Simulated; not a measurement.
# Bands, cutoff and cost in G0W0 for Zr3N4 (R-3m)

Wanted: a G0W0 gap for Zr3N4 (R-3m) that is converged in bands and cutoff, or an estimate of the limit.

Main program and level: unnamed code; G0W0 on LDA, plane waves, PAW; PAW set soft_1.

Most raw output is cut from this account.

## Step 1: The structure

The structure is trigonal, space group R-3m (No. 166). The conventional cell has a = 3.435 Å, b = 3.435 Å, c = 25.352 Å, α = 90.00°, β = 90.00°, γ = 120.00°. Nearest to Zr lie 7 N at 2.05 to 2.60 Å. Nearest to Zr lie 6 N at 2.29 Å. N has 6 Zr at 2.29 to 2.60 Å nearest. N has 4 Zr at 2.05 to 2.28 Å nearest. Farther neighbours and most contacts between anions are not listed.

As a file:

```xyz
7
Lattice="1.7177 0.9917 8.4507 -1.7177 0.9917 8.4507 0.0000 -1.9835 8.4507" Properties=species:S:1:pos:R:3 pbc="T T T"
Zr    0.0000    0.0000    5.6270
Zr    0.0000    0.0000   19.7251
Zr    0.0000    0.0000    0.0000
N     0.0000    0.0000   15.7634
N     0.0000    0.0000   22.0041
N     0.0000    0.0000    3.3480
N     0.0000    0.0000    9.5886
```

The cell and positions are those that the Materials Project relaxed with its own functionals (PBE, PBE+U or r2SCAN), kept fixed.

## Step 2: 112 empty bands, screening to 69 eV

Now the one-shot GW correction: screening in the RPA, then the self-energy of the levels asked for. This step takes PAW set soft_1 files.

Input file input.yaml:

```yaml
crystal:
  lattice:
    - [1.7177219876, 0.9917272519, 8.4506936434]
    - [-1.7177219876, 0.9917272519, 8.4506936434]
    - [0.0, -1.9834545038, 8.4506936434]
  atoms:
    - { symbol: Zr, position: [0.22195289, 0.22195289, 0.22195289] }
    - { symbol: Zr, position: [0.77804711, 0.77804711, 0.77804711] }
    - { symbol: Zr, position: [0.0, 0.0, 0.0] }
    - { symbol: "N", position: [0.62178125, 0.62178125, 0.62178125] }
    - { symbol: "N", position: [0.86793999, 0.86793999, 0.86793999] }
    - { symbol: "N", position: [0.13206001, 0.13206001, 0.13206001] }
    - { symbol: "N", position: [0.37821875, 0.37821875, 0.37821875] }
kpoints:
  mp_grid: { grid: [6, 6, 6] }
hamiltonian:
  xc: lda
  pseudopotentials: { kind: paw, paw: { folder: soft_1 }, xc_functional: pbe }
scf:
  occupations: { method: fixed }
gw:
  n_empty_bands: 112
  ecut_chi: 69
  qp_bands: [v2, c2]
  qp_kpoints: band_edges
  screening: { model: contour_deformation }
```

Command:

```bash
$ dft run input.yaml --threads 4 --pin off --max-ram 138240MiB --backend cuda --events-out ev --progress --plain --runs-dir out --devices 1 --max-vram 26GiB
```

Run time: 40 s. Hardware: 1 × NVIDIA H100 80GB HBM3 (shared by 3 runs) with 4 threads of AMD EPYC 7R13 (Zen 3), shared host; peak memory 1.3 GiB; 77 s of CPU time.

Numbers from this step:

```
bands summed                                 : 140
RPA ε∞ on this mesh (eigenvalues)            : 9.706, 12.01, 12.01
plane waves in the screening matrix          : 113
q-points in the mesh                         : 216
G0W0 gap on the mesh                         : 1.465 eV
k of the valence top                         : 0, 0, 0
k of the conduction bottom                   : 0, -0.5, -0.5
starting gap on the mesh                     : 1.038 eV
Z at the valence top                         : 0.7558
Z at the conduction bottom                   : 0.7781
least direct G0W0 gap on the computed points : 1.623 eV
```

The gap on the mesh goes from 1.04 eV to 1.47 eV, a correction of +0.43 eV. Between the two edge states, bare exchange in place of the xc potential would open the gap by 7.33 eV, and correlation takes back 6.90 eV.

## Step 3: 317 empty bands, screening to 138 eV

Another rung: the empty bands reach about as high as the screening cutoff, so the two stay in balance.

Edit input.yaml of step 2 so:

```diff
@@ -21,4 +21,4 @@
 gw:
-  n_empty_bands: 112
-  ecut_chi: 69
+  n_empty_bands: 317
+  ecut_chi: 138
   qp_bands: [v2, c2]
```

Elapsed: 1.7 min, on 1 × NVIDIA H100 80GB HBM3 (shared by 3 runs) with 4 threads; peak memory 2 GiB.

Numbers from this step:

* bands summed: 345
* RPA ε∞ on this mesh (eigenvalues): 9.506, 11.79, 11.79
* plane waves in the screening matrix: 329
* q-points in the mesh: 216
* G0W0 gap on the mesh: 1.635 eV
* k of the valence top: 0, 0, 0
* k of the conduction bottom: 0, -0.5, -0.5
* starting gap on the mesh: 1.038 eV
* Z at the valence top: 0.7469
* Z at the conduction bottom: 0.7733
* least direct G0W0 gap on the computed points: 1.820 eV

Against the run with 6×6×6 mesh, 112 empty bands, screening to 69 eV, PAW set soft_1 files, the gap moves by +0.17 eV.

## Step 4: 684 empty bands, screening to 230 eV

Edit input.yaml of step 3 so:

```diff
@@ -21,4 +21,4 @@
 gw:
-  n_empty_bands: 317
-  ecut_chi: 138
+  n_empty_bands: 684
+  ecut_chi: 230.0
   qp_bands: [v2, c2]
```

It took 5.4 min on 1 × NVIDIA H100 80GB HBM3 (shared by 3 runs) with 4 threads; peak memory 4.1 GiB; 10 min of CPU time.

Numbers from this step:

```yaml
bands_summed: 712
rpa_eps_infinity_on_this_mesh_eigenvalues: 9.492, 11.78, 11.78
plane_waves_in_the_screening_matrix: 699
g0w0_gap_on_the_mesh: 1.725 eV
k_of_the_valence_top: 0, 0, 0
k_of_the_conduction_bottom: 0, -0.5, -0.5
starting_gap_on_the_mesh: 1.038 eV
least_direct_g0w0_gap_on_the_computed_points: 1.931 eV
```

Against the run with 6×6×6 mesh, 317 empty bands, screening to 138 eV, PAW set soft_1 files, the gap moves by +0.09 eV.

## Step 5: Changing the k mesh: 4×4×4 mesh, 317 empty bands, screening to 138 eV, PAW set soft_1 files

Only the mesh changes. It samples the long-range screening, which converges on its own terms. Bands and cutoff differ from the step before, so it is read against an earlier run that matches them.

Edit input.yaml of step 4 so:

```diff
@@ -14,3 +14,3 @@
 kpoints:
-  mp_grid: { grid: [6, 6, 6] }
+  mp_grid: { grid: [4, 4, 4] }
 hamiltonian:
@@ -21,4 +21,4 @@
 gw:
-  n_empty_bands: 684
-  ecut_chi: 230.0
+  n_empty_bands: 317
+  ecut_chi: 138
   qp_bands: [v2, c2]
```

Elapsed: 25 s, on 1 × NVIDIA H100 80GB HBM3 (shared by 3 runs) with 4 threads; peak memory 1.4 GiB; 34 s of CPU time.

This step gave:

| Quantity | Value |
| --- | --- |
| bands summed | 345 |
| RPA ε∞ on this mesh (eigenvalues) | 9.503, 13.41, 13.41 |
| plane waves in the screening matrix | 329 |
| G0W0 gap on the mesh | 1.606 eV |
| k of the valence top | 0, 0, 0 |
| k of the conduction bottom | 0, -0.5, -0.5 |
| starting gap on the mesh | 1.029 eV |
| least direct G0W0 gap on the computed points | 1.792 eV |

Against the run with 6×6×6 mesh, 317 empty bands, screening to 138 eV, PAW set soft_1 files, the gap moves by −0.03 eV.

## Step 6: Changing the frequency model: 6×6×6 mesh, 317 empty bands, screening to 138 eV, plasmon pole, PAW set soft_1 files

A plasmon pole stands in for the full frequency dependence of the screening; this run shows what that costs in accuracy.

Edit input.yaml of step 5 so:

```diff
@@ -14,3 +14,3 @@
 kpoints:
-  mp_grid: { grid: [4, 4, 4] }
+  mp_grid: { grid: [6, 6, 6] }
 hamiltonian:
@@ -25,2 +25,2 @@
   qp_kpoints: band_edges
-  screening: { model: contour_deformation }
+  screening: { model: godby_needs }
```

It took 3.9 min on 1 × NVIDIA H100 80GB HBM3 (shared by 3 runs) with 4 threads; peak memory 3.7 GiB; 12 min of CPU time.

Numbers from this step:

```yaml
bands_summed: 345
plasmon_pole_fit_frequency: 29.90 eV
rpa_eps_infinity_on_this_mesh_eigenvalues: 9.506, 11.79, 11.79
plane_waves_in_the_screening_matrix: 329
g0w0_gap_on_the_mesh: 1.568 eV
k_of_the_valence_top: 0, 0, 0
k_of_the_conduction_bottom: 0, -0.5, -0.5
starting_gap_on_the_mesh: 1.038 eV
least_direct_g0w0_gap_on_the_computed_points: 1.734 eV
```

Against the run with 6×6×6 mesh, 317 empty bands, screening to 138 eV, PAW set soft_1 files, the gap moves by −0.07 eV.

## Step 7: Changing the files: 6×6×6 mesh, 317 empty bands, screening to 138 eV, hard PAW files

Other atomic data (hard PAW) test the pseudisation: the cutoff goes from 420 to 870 eV, with the same valence electrons.

This step: G0W0 on LDA, plane waves, PAW.

Edit input.yaml of step 6 so:

```diff
@@ -17,3 +17,3 @@
   xc: lda
-  pseudopotentials: { kind: paw, paw: { folder: soft_1 }, xc_functional: pbe }
+  pseudopotentials: { kind: paw, source: dft }
 scf:
@@ -25,2 +25,2 @@
   qp_kpoints: band_edges
-  screening: { model: godby_needs }
+  screening: { model: contour_deformation }
```

Elapsed: 4.1 min, on 1 × NVIDIA H100 80GB HBM3 (shared by 3 runs) with 4 threads; peak memory 2.9 GiB; 8.2 min of CPU time.

Numbers from this step:

* bands summed: 345
* RPA ε∞ on this mesh (eigenvalues): 9.506, 11.79, 11.79
* plane waves in the screening matrix: 329
* G0W0 gap on the mesh: 1.637 eV
* k of the valence top: 0, 0, 0
* k of the conduction bottom: 0, -0.5, -0.5
* starting gap on the mesh: 1.036 eV
* least direct G0W0 gap on the computed points: 1.819 eV

Against the run with 6×6×6 mesh, 317 empty bands, screening to 138 eV, PAW set soft_1 files, the gap moves by +0.002 eV.

## Step 8: Side by side

Times are wall times on 1 × NVIDIA H100 80GB HBM3 (shared by 3 runs) with 4 threads of AMD EPYC 7R13 (Zen 3), shared host, good to a factor of about two.

| mesh | files | frequency | bands summed | cutoff (eV) | start (eV) | G0W0 (eV) | time | host memory (GiB) |
| --- | --- | --- | --- | --- | --- | --- | --- | --- |
| 6×6×6 | PAW set soft_1 | contour deformation | 140 | 69 | 1.038 | 1.465 | 40 s | 1.3 |
| 6×6×6 | PAW set soft_1 | contour deformation | 345 | 138 | 1.038 | 1.635 | 1.7 min | 2.0 |
| 6×6×6 | PAW set soft_1 | contour deformation | 712 | 230 | 1.038 | 1.725 | 5.4 min | 4.1 |
| 4×4×4 | PAW set soft_1 | contour deformation | 345 | 138 | 1.029 | 1.606 | 25 s | 1.4 |
| 6×6×6 | PAW set soft_1 | plasmon pole | 345 | 138 | 1.038 | 1.568 | 3.9 min | 3.7 |
| 6×6×6 | hard PAW | contour deformation | 345 | 138 | 1.036 | 1.637 | 4.1 min | 2.9 |

How the two edges are built up, in eV (the quasiparticle level is the starting level plus Σx plus Σc less Vxc):

| run | edge | start | Σx | Σc | Vxc | Z | QP |
| --- | --- | --- | --- | --- | --- | --- | --- |
| 140 bands | valence top | 13.96 | -20.55 | 2.74 | -18.38 | 0.76 | 14.52 |
| 140 bands | conduction bottom | 15.00 | -11.06 | -4.16 | -16.21 | 0.78 | 15.99 |
| 345 bands | valence top | 13.96 | -20.55 | 2.24 | -18.38 | 0.75 | 14.03 |
| 345 bands | conduction bottom | 15.00 | -11.06 | -4.49 | -16.21 | 0.77 | 15.66 |
| 712 bands | valence top | 13.96 | -20.55 | 2.00 | -18.38 | 0.74 | 13.78 |
| 712 bands | conduction bottom | 15.00 | -11.06 | -4.64 | -16.21 | 0.77 | 15.50 |

## Step 9: Outcome

```
140 bands, 69 eV                    : 1.465 eV
345 bands, 138 eV                   : 1.635 eV
712 bands, 230 eV                   : 1.725 eV
estimated limit in bands and cutoff : 1.81 eV
mesh and start                      : 6×6×6, LDA
```

A line in one over the bands through the two highest rungs gives 1.81 eV, +0.08 eV from the top rung; the pair below gives 1.75 eV, so the estimate is still climbing. The rungs stand 0.34 eV (140 bands), 0.17 eV (345 bands) and 0.08 eV (712 bands) from it. From 140 to 712 bands the gap moves by +0.26 eV while the time grows 8.0-fold. Σc changes by −0.74 eV at the valence top and −0.48 eV at the conduction bottom, so the levels themselves move more than the gap between them. On the 4×4×4 mesh in place of 6×6×6 the gap differs by −0.03 eV, of which −0.01 eV is already in the start. The plasmon-pole model gives −0.07 eV against contour deformation, 11 % of the correction, and saved no time in this program. Hard PAW files move the gap by +0.002 eV at equal bands and cutoff, −0.001 eV of it in the start. The cheapest rung within 0.1 eV of this estimate is that with 712 bands (5.4 min). The many-body steps are scalar-relativistic: spin-orbit coupling is not in them.

[Paths, hosts, dates, memory and timing lines, banners, echoed tables and standing remarks are left out of the program output.]

[Logs are printed without paths, hosts, clocks, repeated set-up lines and the standing remarks that a program may print on its own settings, such as how far it seeks lower states.]

[Runs of the session that timed out or met a known fault of the program may be left out.]

[Cells called generated may have been cut or substituted from an entry of the Crystallography Open Database or the Materials Project.]

[Hosts, paths, dates, database ids (printed as entryN), source tags and the programs' standing remarks are cut or masked in the printed files.]
